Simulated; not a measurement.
**Be3N2 (Ia-3): relaxation for a chemical potential**

A reference phase for chemical potentials: Be3N2 (Ia-3).

Method: plane-wave PAW DFT, r2SCAN; relaxation of a reference phase for chemical potentials; PAW set soft_1.

### Step 1. Starting point

The structure is cubic, space group Ia-3 (No. 206). Conventional cell: a = 8.128 Å, b = 8.128 Å, c = 8.128 Å, α = 90.00°, β = 90.00°, γ = 90.00°. Be has 4 N at 1.70 to 1.78 Å nearest. Nearest to N lie 6 Be at 1.70 to 1.78 Å. N has 6 Be at 1.75 Å nearest. Farther neighbours and most contacts between anions are not listed.

Structure file:

```xyz
40
Lattice="-4.0638 4.0638 4.0638 4.0638 -4.0638 4.0638 4.0638 4.0638 -4.0638" Properties=species:S:1:pos:R:3 pbc="T T T"
Be    3.2155    1.0997    2.9998
Be    5.1277    0.8483    1.0997
Be    2.9641    2.9998    4.9120
Be    2.9998    4.9120    2.9641
Be    2.9641    5.1277   -0.8483
Be    2.9998    3.2155    1.0997
Be    1.0997    2.9998    3.2155
Be    1.0997    5.1277    0.8483
Be    5.1277   -0.8483    2.9641
Be    4.9120    2.9641    2.9998
Be   -0.8483    2.9641    5.1277
Be    0.8483    1.0997    5.1277
Be    0.8483    2.9641    1.0640
Be   -1.0640    3.2155    2.9641
Be    1.0997    1.0640   -0.8483
Be    1.0640   -0.8483    1.0997
Be    1.0997   -1.0640    4.9120
Be    1.0640    0.8483    2.9641
Be    2.9641    1.0640    0.8483
Be    2.9641   -1.0640    3.2155
Be   -1.0640    4.9120    1.0997
Be   -0.8483    1.0997    1.0640
Be    4.9120    1.0997   -1.0640
Be    3.2155    2.9641   -1.0640
N     6.0956    1.8592    0.0000
N     0.0000    6.0956    1.8592
N     2.2045    0.0000    2.0319
N     0.0000    2.0319    2.2045
N     1.8592    0.0000    6.0956
N     2.0319    2.2045    0.0000
N    -2.0319    2.2045    4.0638
N     4.0638   -2.0319    2.2045
N     1.8592    4.0638    2.0319
N     4.0638    2.0319    1.8592
N     2.2045    4.0638   -2.0319
N     2.0319    1.8592    4.0638
N     0.0000    4.0638    0.0000
N     4.0638    0.0000    0.0000
N     0.0000    0.0000    0.0000
N     0.0000    0.0000    4.0638
```

### Step 2. Reference phase

Lattice and positions are set free, within the symmetry that the program keeps.

r2scan/input.yaml

```yaml
crystal:
  lattice:
    - [-4.0637527, 4.0637527, 4.0637527]
    - [4.0637527, -4.0637527, 4.0637527]
    - [4.0637527, 4.0637527, -4.0637527]
  atoms:
    - { symbol: Be, position: [0.50439541, 0.76471632, 0.53093266] }
    - { symbol: Be, position: [0.23967909, 0.76621634, 0.73528368] }
    - { symbol: Be, position: [0.97346275, 0.96906734, 0.73378366] }
    - { symbol: Be, position: [0.96906734, 0.73378366, 0.97346275] }
    - { symbol: Be, position: [0.52653725, 0.26032091, 0.99560459] }
    - { symbol: Be, position: [0.53093266, 0.50439541, 0.76471632] }
    - { symbol: Be, position: [0.76471632, 0.53093266, 0.50439541] }
    - { symbol: Be, position: [0.73528368, 0.23967909, 0.76621634] }
    - { symbol: Be, position: [0.26032091, 0.99560459, 0.52653725] }
    - { symbol: Be, position: [0.73378366, 0.97346275, 0.96906734] }
    - { symbol: Be, position: [0.99560459, 0.52653725, 0.26032091] }
    - { symbol: Be, position: [0.76621634, 0.73528368, 0.23967909] }
    - { symbol: Be, position: [0.49560459, 0.23528368, 0.46906734] }
    - { symbol: Be, position: [0.76032091, 0.23378366, 0.26471632] }
    - { symbol: Be, position: [0.02653725, 0.03093266, 0.26621634] }
    - { symbol: Be, position: [0.03093266, 0.26621634, 0.02653725] }
    - { symbol: Be, position: [0.47346275, 0.73967909, 0.00439541] }
    - { symbol: Be, position: [0.46906734, 0.49560459, 0.23528368] }
    - { symbol: Be, position: [0.23528368, 0.46906734, 0.49560459] }
    - { symbol: Be, position: [0.26471632, 0.76032091, 0.23378366] }
    - { symbol: Be, position: [0.73967909, 0.00439541, 0.47346275] }
    - { symbol: Be, position: [0.26621634, 0.02653725, 0.03093266] }
    - { symbol: Be, position: [0.00439541, 0.47346275, 0.73967909] }
    - { symbol: Be, position: [0.23378366, 0.26471632, 0.76032091] }
    - { symbol: "N", position: [0.22875652, 0.75, 0.97875652] }
    - { symbol: "N", position: [0.97875652, 0.22875652, 0.75] }
    - { symbol: "N", position: [0.25, 0.52124348, 0.27124348] }
    - { symbol: "N", position: [0.52124348, 0.27124348, 0.25] }
    - { symbol: "N", position: [0.75, 0.97875652, 0.22875652] }
    - { symbol: "N", position: [0.27124348, 0.25, 0.52124348] }
    - { symbol: "N", position: [0.77124348, 0.25, 0.02124348] }
    - { symbol: "N", position: [0.02124348, 0.77124348, 0.25] }
    - { symbol: "N", position: [0.75, 0.47875652, 0.72875652] }
    - { symbol: "N", position: [0.47875652, 0.72875652, 0.75] }
    - { symbol: "N", position: [0.25, 0.02124348, 0.77124348] }
    - { symbol: "N", position: [0.72875652, 0.75, 0.47875652] }
    - { symbol: "N", position: [0.5, 0.0, 0.5] }
    - { symbol: "N", position: [0.0, 0.5, 0.5] }
    - { symbol: "N", position: [0.0, 0.0, 0.0] }
    - { symbol: "N", position: [0.5, 0.5, 0.0] }
basis:
  ecutwfc: 500
  xc_grid: 2
hamiltonian:
  xc: r2scan
  pseudopotentials: { kind: paw, paw: { folder: soft_1 } }
kpoints:
  mp_grid: { grid: [5, 5, 5] }
scf:
  occupations: { method: fermi_dirac, width: 0.01 }
  max_iter: 150
output:
  forces: true
  stress: true
relax:
  f_tol: 0.01
  max_steps: 60
  cell: {}
checkpoint:
  write: "../r2scan.run"
  compress: false
  write_wavefunctions: false
  write_every: 100000
```

On the command line:

```
dft run input.yaml --threads 4 --pin off --max-ram 6594MiB --backend cpu --events-out ev --progress --plain --runs-dir out
```

Numbers of over 12 decimals in the logs are rounded to 6 here.

Log:

```text
[... repeated set-up lines and file paths are left out, and long positions are rounded to six places ...]
Engine: dft, aarch64-unknown-linux-gnu
Pseudopotentials: kind: paw
Pseudopotential: Be, paw, valence charge 2, recommended cutoff 500 eV (meta_gga), soft_1/Be.paw
Pseudopotential: N, paw, valence charge 5, recommended cutoff 500 eV (meta_gga), soft_1/N.paw
Functional definition: r2SCAN
  parameter k0 = 0.174
  parameter k1 = 0.065
  parameter a1 = 4.9479
  exchange = r2scan_x(k0 = k0, k1 = k1, a1 = a1)
  correlation = r2scan_c
Crystal: 40 atoms, lattice volume = 268.437 Å³
Basis set: ecut = 500 eV, 6819 PW (Γ), exchange–correlation on 108×108×108 points (8 copies of the dense FFT grid, shifted against one another)
Bands: 104, of which v1, the nominal top of the filled ones, is band 64 counted from 1 (63 counted from 0)
Symmetry: 24 space group operations
Space group: Ia-3 (ITA 206), of the structure as read, at distance tolerance 6.5e-5 Å
k-points: 11 of 125
Non-local potential: Be, projectors of the file, l = 0: 2, l = 1: 2, l = 2: 1
Non-local potential: N, projectors of the file, l = 0: 2, l = 1: 2, l = 2: 1
PAW form: soft (Blöchl's): semilocal exchange-correlation on the pseudo side does not see the compensation charge
PAW frozen core: Be, regenerated for the run's functional (the file was generated under x = pbe(κ = 0.804, μ = 0.219515), c = pbe(β = 0.066725))
PAW frozen core: N, regenerated for the run's functional (the file was generated under x = pbe(κ = 0.804, μ = 0.219515), c = pbe(β = 0.066725))
PAW one-centre angular grid: Be, 302 points (default); XC on 224 Gauss nodes
PAW one-centre angular grid: N, 302 points (default); XC on 160 Gauss nodes
Initial density: superposition of atomic densities (chi_scale 0.1, normalization cell, long waves kept (reshape's long-wave potential 0.00 eV rms))
Initial wavefunctions: pseudopotential atomic-orbital guess
Functional: x = r2scan, c = r2scan; τ floored in thin density (d = 2e-4 eV/Å³)
SCF iter   1: F=—  HF=-8452.334724 eV  |F-HF|=—  |Δ(HF+E_count)|=         —  Δρ=1.18e-1  dr2=4.36e1  dr2_τ=7.39e0  ethr=3.10e-3  ⟨swp⟩=7.7  Hψ=6480  notcnv=0  defer=254
preconditioner: auto → Resta (q_TF=auto, 2.411 Å⁻¹)  ε∞=3.2  [insulator: Δε(μ)=5.195 eV  Ē_g=17.326 eV  σ=0.010 eV  W_gap=1.00  n_scr=54 (ndim 8)  ℏωp=25.6 eV  f_vac=0.000  D(μ)=0.00/eV (n_scr^D=0)  ε∞_Penn≈3.2]
SCF iter   2: F=—  HF=-8443.687958 eV  |F-HF|=—  |Δ(HF+E_count)|=    8.65e0  Δρ=4.34e-2  dr2=4.16e0  dr2_τ=8.56e-1  ethr=3.10e-3  ⟨swp⟩=3.0  Hψ=2146  notcnv=0  defer=376
SCF iter   3: F=—  HF=-8445.570463 eV  |F-HF|=—  |Δ(HF+E_count)|=    1.88e0  Δρ=2.13e-2  dr2=9.53e-1  dr2_τ=4.23e-2  ethr=3.10e-3  ⟨swp⟩=3.0  Hψ=1468  notcnv=0  defer=46
automatic band count: iteration 3 solves 74 bands in place of 104: the levels show a gap, and the empty bands left out lie too high to hold charge; the band table lists the bands solved (type scf.n_extra_bands for more)
SCF iter   4: F=—  HF=-8445.925964 eV  |F-HF|=—  |Δ(HF+E_count)|=   3.56e-1  Δρ=2.06e-3  dr2=8.01e-3  dr2_τ=7.93e-4  ethr=7.44e-4  ⟨swp⟩=3.3  Hψ=1547  notcnv=0  defer=46
SCF iter   5: F=—  HF=-8445.928251 eV  |F-HF|=—  |Δ(HF+E_count)|=   2.29e-3  Δρ=4.16e-4  dr2=4.90e-4  dr2_τ=2.28e-5  ethr=6.26e-6  ⟨swp⟩=2.8  Hψ=1554  notcnv=0  defer=46
SCF iter   6: F=—  HF=-8445.928217 eV  |F-HF|=—  |Δ(HF+E_count)|=   3.39e-5  Δρ=1.35e-4  dr2=4.27e-5  dr2_τ=6.19e-6  ethr=3.83e-7  ⟨swp⟩=2.0  Hψ=1472  notcnv=0  defer=46
SCF iter   7: F=—  HF=-8445.928132 eV  |F-HF|=—  |Δ(HF+E_count)|=   8.56e-5  Δρ=2.42e-5  dr2=8.93e-7  dr2_τ=1.45e-7  ethr=3.33e-8  ⟨swp⟩=2.0  Hψ=1488  notcnv=0  defer=46
SCF iter   8: F=-8445.928132 eV  HF=-8445.928132 eV  |F-HF|=1.10e-8  |Δ(HF+E_count)|=   5.55e-7  Δρ=3.85e-6  dr2=2.93e-8  dr2_τ=2.53e-9  ethr=7.81e-11  ⟨swp⟩=4.2  Hψ=2970  notcnv=0
SCF 1 converged in 8 iterations: F = -8445.928132 eV  dr2 = 2.93e-8
  greatest PAW one-centre occupation: 0.792 electrons in one spin orbital (limit 2), on the N atom at site 35 (counted from 0), in its partial waves of l = 0
relax step   1: F+E_penalty+E_count = -8445.92813249 eV  Δ(F+E_penalty+E_count) = +0.000e0 eV  max|allowed force component| = 4.201e-2 eV/Å  Δτ_max = 0.0000 Å  P = -1.174 GPa  Ω = 268.437 Å³  (8 SCF iters, dr2 threshold 1.00e-7 eV, accepted)
[... the SCF cycles and remarks between the steps are left out from here to the last step ...]
relax step   2: F+E_penalty+E_count = -8445.93500959 eV  Δ(F+E_penalty+E_count) = -6.877e-3 eV  max|allowed force component| = 2.601e-2 eV/Å  Δτ_max = 0.0024 Å  P = -0.564 GPa  Ω = 267.697 Å³  energy of the carried Pulay correction = +1.547e-4 eV  (4 SCF iters, dr2 threshold 3.45e-6 eV, accepted)
relax step   3: F+E_penalty+E_count = -8445.93876390 eV  Δ(F+E_penalty+E_count) = -3.754e-3 eV  max|allowed force component| = 1.324e-2 eV/Å  Δτ_max = 0.0035 Å  P = +0.090 GPa  Ω = 266.873 Å³  energy of the carried Pulay correction = +3.275e-4 eV  (4 SCF iters, dr2 threshold 7.96e-7 eV, accepted)
relax step   4: F+E_penalty+E_count = -8445.93925865 eV  Δ(F+E_penalty+E_count) = -4.947e-4 eV  max|allowed force component| = 2.225e-3 eV/Å  Δτ_max = 0.0027 Å  P = +0.001 GPa  Ω = 266.947 Å³  energy of the carried Pulay correction = +3.119e-4 eV  (6 SCF iters, dr2 threshold 2.04e-8 eV, accepted)
Initial wavefunctions: pseudopotential atomic-orbital guess (no wavefunctions were taken with the density)
iter 1 solved again at ethr=1.51e-8 eV; its pass at ethr=3.10e-3 eV (dr2=1.93e-5 eV) is discarded
SCF iter   1: F=—  HF=-8445.939000 eV  |F-HF|=—  |Δ(HF+E_count)|=         —  Δρ=9.27e-6  dr2=2.28e-8  dr2_τ=1.06e-7  ethr=1.51e-8  ⟨swp⟩=10.4  Hψ=11941  notcnv=0  defer=32
SCF iter   2: F=—  HF=-8445.938918 eV  |F-HF|=—  |Δ(HF+E_count)|=   8.19e-5  Δρ=4.81e-6  dr2=6.34e-9  dr2_τ=7.55e-9  ethr=1.78e-11  ⟨swp⟩=2.7  Hψ=2049  notcnv=0  defer=24
SCF iter   3: F=-8445.938918 eV  HF=-8445.938918 eV  |F-HF|=1.13e-10  |Δ(HF+E_count)|=   2.56e-8  Δρ=2.12e-7  dr2=4.65e-11  dr2_τ=4.94e-11  ethr=1.00e-12  ⟨swp⟩=2.5  Hψ=3522  notcnv=0
SCF 5 converged in 3 iterations: F = -8445.938918 eV  dr2 = 4.65e-11
relax step   5: F+E_penalty+E_count = -8445.93891816 eV  Δ(F+E_penalty+E_count) = +3.405e-4 eV  max|allowed force component| = 2.227e-3 eV/Å  Δτ_max = 0.0000 Å  P = +0.003 GPa  Ω = 266.947 Å³  stress off target by 2.93e-3 GPa  SCF on the basis re-selected at this cell (its energy is not comparable with the rows above)  (3 SCF iters)
basis re-selected at this cell: Δ(F+E_penalty+E_count) = +3.405e-4 eV, ΔP = +0.002 GPa vs the last step (what re-selecting the basis moved, of the pressure what is left beyond the Pulay correction that the steps carried, after the strain that the cell walked [...]
SCF converged after 3 iterations
Free energy (F): -8445.938918 eV
Harris-Foulkes:  -8445.938918 eV  (|F-HF|=1.13e-10)
Internal energy: -8445.938918 eV  (E = F + TS)
E sigma→0 (E₀):  -8445.938918 eV
Fermi energy:    9.862429 eV
--- Per-component energies (eV) ---
  E_band       = 181.064025
  E_kinetic    = 2658.148977
  E_local      = -3072.589949  (includes V_loc(G=0)·N_el)
  E_nonlocal   = 633.220848
  E_hartree    = 1072.948434
  E_xc         = -1439.748421
  E_vxc        = -1910.680104  (∫ρ·V_xc dr)
  E_paw        = -3530.832628  (= ΣΔE_a)
  E_vpaw       = -375.908956  (= ΣTr[D̂ρ^β])
  E_aug_tail   = -0.000160  (compensation charges beyond the density's cutoff)
  E_vtau       = 102.976813  (kinetic-family band-sum trace: ∫τ·v_τ [+ j·A + Jᵃ·Aᵃ] dr)
  E_ewald      = -4766.324330
  E_core_change = -0.761689  (= ΣΔE_core)
  E_smearing   = -0.000000  (= −TS)
  E_closure    = 0.000000  (closes the sum)
  Σ components = -8445.938918   (vs F -8445.938918, Δ=0.00e0)
--- Forces (eV/Å), atoms counted from 1 ---
  atom   1  Be     0.00211887     0.00053570    -0.00040163
  atom   2  Be     0.00040163    -0.00211887     0.00053570
  atom   3  Be    -0.00053570    -0.00040163    -0.00211887
  atom   4  Be    -0.00040163    -0.00211887    -0.00053570
  atom   5  Be    -0.00053570     0.00040163     0.00211887
  atom   6  Be    -0.00040163     0.00211887     0.00053570
  atom   7  Be     0.00053570    -0.00040163     0.00211887
  atom   8  Be     0.00053570     0.00040163    -0.00211887
  atom   9  Be     0.00040163     0.00211887    -0.00053570
  atom  10  Be    -0.00211887    -0.00053570    -0.00040163
  atom  11  Be     0.00211887    -0.00053570     0.00040163
  atom  12  Be    -0.00211887     0.00053570     0.00040163
  atom  13  Be    -0.00211887    -0.00053570     0.00040163
  atom  14  Be    -0.00040163     0.00211887    -0.00053570
  atom  15  Be     0.00053570     0.00040163     0.00211887
  atom  16  Be     0.00040163     0.00211887     0.00053570
  atom  17  Be     0.00053570    -0.00040163    -0.00211887
  atom  18  Be     0.00040163    -0.00211887    -0.00053570
  atom  19  Be    -0.00053570     0.00040163    -0.00211887
  atom  20  Be    -0.00053570    -0.00040163     0.00211887
  atom  21  Be    -0.00040163    -0.00211887     0.00053570
  atom  22  Be     0.00211887     0.00053570     0.00040163
  atom  23  Be    -0.00211887     0.00053570    -0.00040163
  atom  24  Be     0.00211887    -0.00053570    -0.00040163
  atom  25  N      0.00000000    -0.00222687    -0.00000000
  atom  26  N      0.00000000    -0.00000000    -0.00222687
  atom  27  N      0.00222687     0.00000000    -0.00000000
  atom  28  N      0.00000000     0.00000000     0.00222687
  atom  29  N     -0.00222687    -0.00000000    -0.00000000
  atom  30  N     -0.00000000     0.00222687    -0.00000000
  atom  31  N     -0.00000000     0.00222687     0.00000000
  atom  32  N      0.00000000     0.00000000     0.00222687
  atom  33  N     -0.00222687     0.00000000     0.00000000
  atom  34  N      0.00000000     0.00000000    -0.00222687
  atom  35  N      0.00222687    -0.00000000     0.00000000
  atom  36  N      0.00000000    -0.00222687     0.00000000
  atom  37  N      0.00000000    -0.00000000    -0.00000000
  atom  38  N      0.00000000    -0.00000000     0.00000000
  atom  39  N      0.00000000    -0.00000000    -0.00000000
  atom  40  N      0.00000000    -0.00000000     0.00000000
  max |Σ_I F_I| component: 8.24e-18 eV/Å
--- Stress (GPa, compression-positive) ---
        0.002932      -0.000000      -0.000000
       -0.000000       0.002932       0.000000
        0.000000      -0.000000       0.002932
  P = ⅓ Tr σ = 0.0029 GPa (0.029 kbar)
--- Relaxed structure (4 steps of the walk, 4 accepted, 1 SCFs on fresh bases) ---
  F+E_penalty+E_count = -8445.93891816 eV   max|allowed force component| = 2.227e-3 eV/Å   (the final SCF, on the basis selected at the relaxed cell)
  cell:  # Å, volume = 266.9472 Å³
    - [-4.056223, 4.056223, 4.056223]
    - [4.056223, -4.056223, 4.056223]
    - [4.056223, 4.056223, -4.056223]
  atoms:
    - { symbol: Be, position: [0.505747, 0.765384, 0.531660] }
    - { symbol: Be, position: [0.240363, 0.766276, 0.734616] }
    - { symbol: Be, position: [0.974087, 0.968340, 0.733724] }
    - { symbol: Be, position: [0.968340, 0.733724, 0.974087] }
    - { symbol: Be, position: [0.525913, 0.259637, 0.994253] }
    - { symbol: Be, position: [0.531660, 0.505747, 0.765384] }
    - { symbol: Be, position: [0.765384, 0.531660, 0.505747] }
    - { symbol: Be, position: [0.734616, 0.240363, 0.766276] }
    - { symbol: Be, position: [0.259637, 0.994253, 0.525913] }
    - { symbol: Be, position: [0.733724, 0.974087, 0.968340] }
    - { symbol: Be, position: [0.994253, 0.525913, 0.259637] }
    - { symbol: Be, position: [0.766276, 0.734616, 0.240363] }
    - { symbol: Be, position: [0.494253, 0.234616, 0.468340] }
    - { symbol: Be, position: [0.759637, 0.233724, 0.265384] }
    - { symbol: Be, position: [0.025913, 0.031660, 0.266276] }
    - { symbol: Be, position: [0.031660, 0.266276, 0.025913] }
    - { symbol: Be, position: [0.474087, 0.740363, 0.005747] }
    - { symbol: Be, position: [0.468340, 0.494253, 0.234616] }
    - { symbol: Be, position: [0.234616, 0.468340, 0.494253] }
    - { symbol: Be, position: [0.265384, 0.759637, 0.233724] }
    - { symbol: Be, position: [0.740363, 0.005747, 0.474087] }
    - { symbol: Be, position: [0.266276, 0.025913, 0.031660] }
    - { symbol: Be, position: [0.005747, 0.474087, 0.740363] }
    - { symbol: Be, position: [0.233724, 0.265384, 0.759637] }
    - { symbol: N, position: [0.228980, 0.750000, 0.978980] }
    - { symbol: N, position: [0.978980, 0.228980, 0.750000] }
    - { symbol: N, position: [0.250000, 0.521020, 0.271020] }
    - { symbol: N, position: [0.521020, 0.271020, 0.250000] }
    - { symbol: N, position: [0.750000, 0.978980, 0.228980] }
    - { symbol: N, position: [0.271020, 0.250000, 0.521020] }
    - { symbol: N, position: [0.771020, 0.250000, 0.021020] }
    - { symbol: N, position: [0.021020, 0.771020, 0.250000] }
    - { symbol: N, position: [0.75, 0.478980, 0.728980] }
    - { symbol: N, position: [0.478980, 0.728980, 0.750000] }
    - { symbol: N, position: [0.250000, 0.021020, 0.771020] }
    - { symbol: N, position: [0.728980, 0.750000, 0.478980] }
    - { symbol: N, position: [0.500000, 0, 0.500000] }
    - { symbol: N, position: [0, 0.500000, 0.500000] }
    - { symbol: N, position: [0, 0, 0] }
    - { symbol: N, position: [0.500000, 0.500000, 0] }
```

The job ended after 33 s (4 threads of Arm Neoverse V2, shared host; peak memory 1.4 GiB; 2.1 min of CPU time).

The steps of the relaxation:

```csv
step,energy less that of the first step (eV),largest force component (eV/Å),pressure (GPa),volume (Å³)
1,0.0000,0.0420,-1.17,268.44
2,-0.0069,0.0260,-0.56,267.70
3,-0.0106,0.0132,0.09,266.87
4,-0.0111,0.0022,0.00,266.95
5*,-0.0108,0.0022,0.00,266.95
```

Relaxation steps marked * repeat the geometry before them on a plane-wave basis chosen anew for their cell, so energy and pressure can jump there.

The run keeps the 24 symmetry operations that it works with, so distortions that break them were not tested.

```
conventional cell, symmetrised  before  after  change
                         a (Å)   8.128  8.112  -0.2 %
                         b (Å)   8.128  8.112  -0.2 %
                         c (Å)   8.128  8.112  -0.2 %
              volume (Å³/atom)    6.71   6.67  -0.6 %
```

Final coordinates:

```
Be N
1.0
    -4.05622    4.05622    4.05622
     4.05622   -4.05622    4.05622
     4.05622    4.05622   -4.05622
Be N
24 16
Direct
  0.50575 0.76538 0.53166
  0.24036 0.76628 0.73462
  0.97409 0.96834 0.73372
  0.96834 0.73372 0.97409
  0.52591 0.25964 0.99425
  0.53166 0.50575 0.76538
  0.76538 0.53166 0.50575
  0.73462 0.24036 0.76628
  0.25964 0.99425 0.52591
  0.73372 0.97409 0.96834
  0.99425 0.52591 0.25964
  0.76628 0.73462 0.24036
  0.49425 0.23462 0.46834
  0.75964 0.23372 0.26538
  0.02591 0.03166 0.26628
  0.03166 0.26628 0.02591
  0.47409 0.74036 0.00575
  0.46834 0.49425 0.23462
  0.23462 0.46834 0.49425
  0.26538 0.75964 0.23372
  0.74036 0.00575 0.47409
  0.26628 0.02591 0.03166
  0.00575 0.47409 0.74036
  0.23372 0.26538 0.75964
  0.22898 0.75000 0.97898
  0.97898 0.22898 0.75000
  0.25000 0.52102 0.27102
  0.52102 0.27102 0.25000
  0.75000 0.97898 0.22898
  0.27102 0.25000 0.52102
  0.77102 0.25000 0.02102
  0.02102 0.77102 0.25000
  0.75000 0.47898 0.72898
  0.47898 0.72898 0.75000
  0.25000 0.02102 0.77102
  0.72898 0.75000 0.47898
  0.50000 0.00000 0.50000
  0.00000 0.50000 0.50000
  0.00000 0.00000 0.00000
  0.50000 0.50000 0.00000
```

This step gave:

```
energy per atom on the program's zero : -211.1485 eV
```

The relaxation ends with a largest force component of 0.0022 eV/Å and a pressure of 0.00 GPa.

### Step 3. What came out

| Item | Value |
| --- | --- |
| formation energy from Be (hcp) and N (N2 molecule) | -1.218 eV/atom |
| volume per atom, start and end | 6.71 and 6.67 Å³ |
| cell vectors at the end, lengths | 7.026, 7.026, 7.026 Å |

What this shows: The cell shrank by 0.6 % in volume. From the first step to the last the energy fell by 0.011 eV, across changes of basis, and the largest move was 0.008 Å (Be11 and 23 other atoms alike). The energy per atom is on the program's own zero and has a meaning only in differences between runs alike.

[Logs are printed without paths, hosts, clocks, repeated set-up lines and the standing remarks that a program may print on its own settings, such as how far it seeks lower states.]

[Elemental Th, Pa, Ac and Ra were run at their measured lattice, without relaxation.]

[Hosts, paths, dates, database ids (printed as entryN), source tags and the programs' standing remarks are cut or masked in the printed files.]
